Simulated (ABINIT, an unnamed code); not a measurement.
# Quasiparticle gap of Al2O3 (R-3) in ABINIT, part 2 of 2

Aim: the G0W0 gap of Al2O3 (R-3) on LDA, step by step.

ABINIT 10.8.3; LDA and many-body steps on it, plane waves. Known limits of the many-body steps: not at the basis limit; coarse k mesh.

So far. Step 2 (Ground state): The gap is indirect, with the least direct gap 0.017 eV higher. Step 3 (Empty states on the mesh, 2×2×2 mesh, 184 bands): On this mesh the gap is 6.045 eV.

**4. Screening, 2×2×2 mesh, 168 bands, screening to 176.9 eV**

The RPA dielectric matrix is built and inverted for each q.

This step: RPA screening on LDA, plane waves, norm-conserving pseudopotentials.

run.abi reads:

```
acell 3*1.0 Angstrom
rprim 
  2.398800013908 1.384947833785 4.462708699993
  -2.398800013908 1.384947833785 4.462708699993
  0.000000000000 -2.769895667501 4.462708700014
ntypat 2
znucl 13 8
natom 10
typat 1 1 1 1 2 2 2 2 2 2
xred 
  0.000000000000 0.000000000000 0.000000000000
  0.500000000000 0.500000000000 0.500000000000
  0.693198150000 0.693198150000 0.693198150000
  0.306801850000 0.306801850000 0.306801850000
  0.396037710000 0.107972520000 0.720361470000
  0.892027480000 0.279638530000 0.603962290000
  0.279638530000 0.603962290000 0.892027480000
  0.720361470000 0.396037710000 0.107972520000
  0.107972520000 0.720361470000 0.396037710000
  0.603962290000 0.892027480000 0.279638530000
pp_dirpath "pseudos"
pseudos "Al.upf, O.upf"
ecut 36
ngkpt 2 2 2
nshiftk 1
shiftk 0 0 0
kptopt 1
chksymbreak 0
istwfk *1
occopt 1
irdwfk 1
optdriver 3
nband 168
ecuteps 6.5
inclvkb 2
awtr 1
symchi 1
indata_prefix "in"
outdata_prefix "out"
tmpdata_prefix "tmp"
```

Command:

```bash
OMP_NUM_THREADS=1 mpirun -n 4 abinit run.abi > log
```

Numbers of over 12 decimals in the logs are rounded to 6 here.

Output:

```text
.Version 10.8.3 of ABINIT. v10.8.2 released Aug 2026.

 Symmetries : space group R-3 (#148); Bravais hR (rhombohedral)
[... echo of the input left out ...]
== DATASET  1 ==================================================================
-   mpi_nproc: 4, omp_nthreads: 1 (-1 if OMP is not activated)

--- !DatasetInfo
iteration_state: {dtset: 1, }
dimensions: {natom: 10, nkpt: 4, mband: 168, nsppol: 1, nspinor: 1, nspden: 1, mpw: 6226, }
cutoff_energies: {ecut:  36.0, pawecutdg:  -1.0, }
electrons: {nelect:   4.80000000E+01, charge:   0.00000000E+00, occopt:   1.00000000E+00, tsmear:   1.00000000E-02, }

 SCREENING: Calculation of the susceptibility and dielectric matrices

 Based on a program developped by R.W. Godby, V. Olevano, G. Onida, and L. Reining.
 Incorporated in ABINIT by V. Olevano, G.-M. Rignanese, and M. Torrent.
.Using double precision arithmetic ; gwpc =  8

[... cell and pseudopotentials left out ...]
--------------------------------------------------------------------------------

 ==== K-mesh for the wavefunctions ====
 Number of points in the irreducible wedge :     4
[... list of points left out ...]
 Together with  6 symmetry operations and time-reversal symmetry
 yields     8 points in the full Brillouin Zone.

 ==== Q-mesh for the screening function ====
 Number of points in the irreducible wedge :     4
[... list of points left out ...]
 Together with  6 symmetry operations and time-reversal symmetry
 yields     8 points in the full Brillouin Zone.

 setmesh: FFT mesh size selected  =    40x   40x   40
          total number of points  =        64000

 vcoul_init : cutoff-mode = AUXILIARY_FUNCTION
 q-points for optical limit:   1
     1)      0.000010    0.000020    0.000030

- screening: taking advantage of time-reversal symmetry
- Maximum band index for partially occupied states nbvw = 24
- Remaining bands to be divided among processors   nbcw = 144
- Number of bands treated by each node ~36

 Number of electrons calculated from density =   48.0000; Expected =   48.0000
 average of density, n =  0.079959
 r_s =    1.4400
 omega_plasma =   27.2765 [eV]

 calculating chi0 at frequencies [eV] :
  1    0.000000E+00    0.000000E+00
  2    0.000000E+00    2.727654E+01

--------------------------------------------------------------------------------
  q-point number  1        q = ( 0.000000, 0.000000, 0.000000) [r.l.u.]
--------------------------------------------------------------------------------
[... chi0 elements left out ...]
 For q-point:  0.000010 0.000020 0.000030
  dielectric constant =   3.0256
  dielectric constant without local fields =   3.2933

  Average fulfillment of the sum rule on Im[epsilon] for q-point    1 :     64.48  [%]
[... wings left out ...]
  q-point number  2        q = ( 0.500000, 0.000000, 0.000000) [r.l.u.]
--------------------------------------------------------------------------------
[... chi0 elements left out ...]
  Average fulfillment of the sum rule on Im[epsilon] for q-point    2 :     69.47  [%]

 [... 2 further q-points ...]
```

Numbers from this step:

| Property | Result |
| --- | --- |
| ε∞ with local fields, on this mesh, along the program's q direction | 3.026 |
| the same without local fields | 3.293 |
| plasma frequency | 27.28 eV |
| plane waves in the screening matrix | 477 |

Local fields lower ε∞ by 8 %. On a Γ-centred mesh this coarse the value itself is usually too large, while a short band sum pulls it down.

**5. Self-energy, 2×2×2 mesh, 168 bands, screening to 176.9 eV**

The self-energy is evaluated for the states that the input lists, and the levels follow from it, in one-shot runs by the linearised quasiparticle equation.

This step: G0W0 on LDA, plane waves, norm-conserving pseudopotentials.

Changes to run.abi since step 4:

```diff
@@ -31,8 +31,15 @@
 irdwfk 1
-optdriver 3
+optdriver 4
 nband 168
+gwcalctyp 0
+ecutsigx 36
+symsigma 1
+nkptgw 1
+kptgw 
+  0.0000000000 0.0000000000 0.0000000000
+bdgw 
+  23 26
 ecuteps 6.5
-inclvkb 2
-awtr 1
-symchi 1
+irdscr 1
+ppmodel 1
 indata_prefix "in"
```

Output:

```text
.Version 10.8.3 of ABINIT. v10.8.2 released Aug 2026.

 Symmetries : space group R-3 (#148); Bravais hR (rhombohedral)
[... echo of the input left out ...]
== DATASET  1 ==================================================================
-   mpi_nproc: 4, omp_nthreads: 1 (-1 if OMP is not activated)

--- !DatasetInfo
iteration_state: {dtset: 1, }
dimensions: {natom: 10, nkpt: 4, mband: 168, nsppol: 1, nspinor: 1, nspden: 1, mpw: 6226, }
cutoff_energies: {ecut:  36.0, pawecutdg:  -1.0, }
electrons: {nelect:   4.80000000E+01, charge:   0.00000000E+00, occopt:   1.00000000E+00, tsmear:   1.00000000E-02, }

 SIGMA: Calculation of the GW corrections

 Based on a program developped by R.W. Godby, V. Olevano, G. Onida, and L. Reining.
 Incorporated in ABINIT by V. Olevano, G.-M. Rignanese, and M. Torrent.
.Using double precision arithmetic ; gwpc =  8

[... cell and pseudopotentials left out ...]
--------------------------------------------------------------------------------

 ==== K-mesh for the wavefunctions ====
 Number of points in the irreducible wedge :     4
[... list of points left out ...]
 Together with  6 symmetry operations and time-reversal symmetry
 yields     8 points in the full Brillouin Zone.

 ==== Q-mesh for screening function ====
 Number of points in the irreducible wedge :     4
[... list of points left out ...]
 Together with  6 symmetry operations and time-reversal symmetry
 yields     8 points in the full Brillouin Zone.

 vcoul_init : cutoff-mode = AUXILIARY_FUNCTION
 q-points for optical limit:   1
     1)      0.000010    0.000020    0.000030
 setmesh: FFT mesh size selected  =    54x   54x   54
          total number of points  =       157464

 Number of electrons calculated from density =   48.0000; Expected =   48.0000
 average of density, n =  0.079959
 r_s =    1.4400
 omega_plasma =   27.2765 [eV]

 === KS Band Gaps ===
  >>>> For spin  1
   Minimum direct gap =   6.0449 [eV], located at k-point      :   0.0000  0.0000  0.0000
   Fundamental gap    =   6.0449 [eV], Top of valence bands at :   0.0000  0.0000  0.0000
                                       Bottom of conduction at :   0.0000  0.0000  0.0000
 SIGMA fundamental parameters:
 PLASMON POLE MODEL  1
 number of plane-waves for SigmaX                 6209
 number of plane-waves for SigmaC and W            477
 number of plane-waves for wavefunctions          6209
 number of bands                                   168
 number of independent spin polarizations            1
 number of spinorial components                      1
 number of k-points in IBZ                           4
 number of q-points in IBZ                           4
 number of symmetry operations                       6
 number of k-points in BZ                            8
 number of q-points in BZ                            8
 number of frequencies for dSigma/dE                 9
 frequency step for dSigma/dE [eV]                0.25
 number of omega for Sigma on real axis              0
 max omega for Sigma on real axis  [eV]           0.00
 zcut for avoiding poles [eV]                     0.10

 EPSILON^-1 parameters (SCR file):
 dimension of the eps^-1 matrix on file            477
 dimension of the eps^-1 matrix used               477
 number of plane-waves for wavefunctions          6209
 number of bands                                   168
 number of q-points in IBZ                           4
 number of frequencies                               2
 number of real frequencies                          1
 number of imag frequencies                          1

 matrix elements of self-energy operator (all in [eV])

 Perturbative Calculation

--- !SelfEnergy_ee
iteration_state: {dtset: 1, }
kpoint     : [   0.000,    0.000,    0.000, ]
spin       : 1
KS_gap     :    6.045
QP_gap     :    8.480
Delta_QP_KS:    2.435
data: !SigmaeeData |
     Band     E0 <VxcDFT>   SigX SigC(E0)      Z dSigC/dE  Sig(E)    E-E0       E
       23   4.754 -20.034 -25.114   4.099   0.817  -0.224 -20.835  -0.801   3.953
       24   4.754 -20.034 -25.114   4.099   0.817  -0.224 -20.835  -0.801   3.953
       25  10.799 -13.603  -8.392  -3.302   0.856  -0.169 -11.970   1.634  12.433
       26  13.646 -11.983  -6.257  -3.662   0.861  -0.162 -10.206   1.777  15.423

== END DATASET(S) ==============================================================
================================================================================

 -outvars: echo values of variables after computation  --------
           etotal      0.0000000000E+00
            nband         168
             nkpt           4
          spgroup         148
 [... the other variables as echoed above ...]

 Calculation completed.
```

This step gave:

- G0W0 gap on the points computed: 8.48 eV
- starting gap on the mesh: 6.045 eV
- k of the valence top: 0, 0, 0
- k of the conduction bottom: 0, 0, 0
- Z at the valence top: 0.817
- Z at the conduction bottom: 0.856
- least direct G0W0 gap on the computed points: 8.48 eV

The gap on the mesh goes from 6.04 eV to 8.48 eV, a correction of +2.44 eV.

Limits: finite bands, cutoff and mesh; coarse k mesh. v1 is the top filled band, c1 the lowest empty one. Levels before and after the correction, in eV, zero at the valence-band top of each column:

```
           conduction bottom  valence top
Kohn-Sham               6.04         0.00
     G0W0               8.48         0.00
```

|  | level | energy (eV) |
| --- | --- | --- |
| Kohn-Sham | Γ v2-v1 | 0.000 |
| Kohn-Sham | Γ c1 | 6.045 |
| Kohn-Sham | Γ c2 | 8.892 |
| G0W0 | Γ v2-v1 | 0.000 |
| G0W0 | Γ c1 | 8.480 |
| G0W0 | Γ c2 | 11.470 |

**7. Results**

```
LDA gap              : 6.03 eV, indirect (only 17 meV under the direct gap)
G0W0 gap on the mesh : 8.48 eV
GW settings          : 2×2×2 mesh, 168 bands, screening to 176.9 eV, Godby-Needs plasmon pole
known limits         : not at the basis limit; coarse k mesh
```

What this shows: G0W0 moves the gap on the mesh from 6.04 eV to 8.48 eV (+2.44 eV), with Z of 0.82 and 0.86 at the edges. Local fields lower the RPA ε∞ on this mesh from 3.29 to 3.03; a Γ-centred mesh this coarse tends to raise both, most where the direct gap is narrow, while a short band sum lowers them. Only 1 of the mesh's irreducible points was corrected, so a valley elsewhere could overtake. The dearest step here is «ground state». Bands and cutoff are finite, so the gap is not at the basis limit. The miss can reach some tenths of an eV and take either sign; the mesh is an error of its own. In the G0W0 run levels were corrected at 1 k point alone, so a gap called «on the mesh» is the least over those, and an edge elsewhere would be missed. The 2×2×2 mesh is coarse for this cell, which bears on the long-range parts of exchange and screening.

[Paths, hosts, dates, memory and timing lines, banners, echoed tables and standing remarks are left out of the program output.]

[Logs are printed without paths, hosts, clocks, repeated set-up lines and the standing remarks that a program may print on its own settings, such as how far it seeks lower states.]

[Runs of the session that timed out or met a known fault of the program may be left out.]

[Hosts, paths, dates, database ids (printed as entryN), source tags and the programs' standing remarks are cut or masked in the printed files.]

[G0W0 gaps are taken among the corrected bands and points alone; a level outside them can change the order at an edge.]

[Where the unnamed code stands beside ABINIT at settings called matched, ABINIT's density can come from a denser mesh and the files from another edition; pairs whose starting gaps differed by over 0.03 eV were left out, so agreement reads better than it is.]
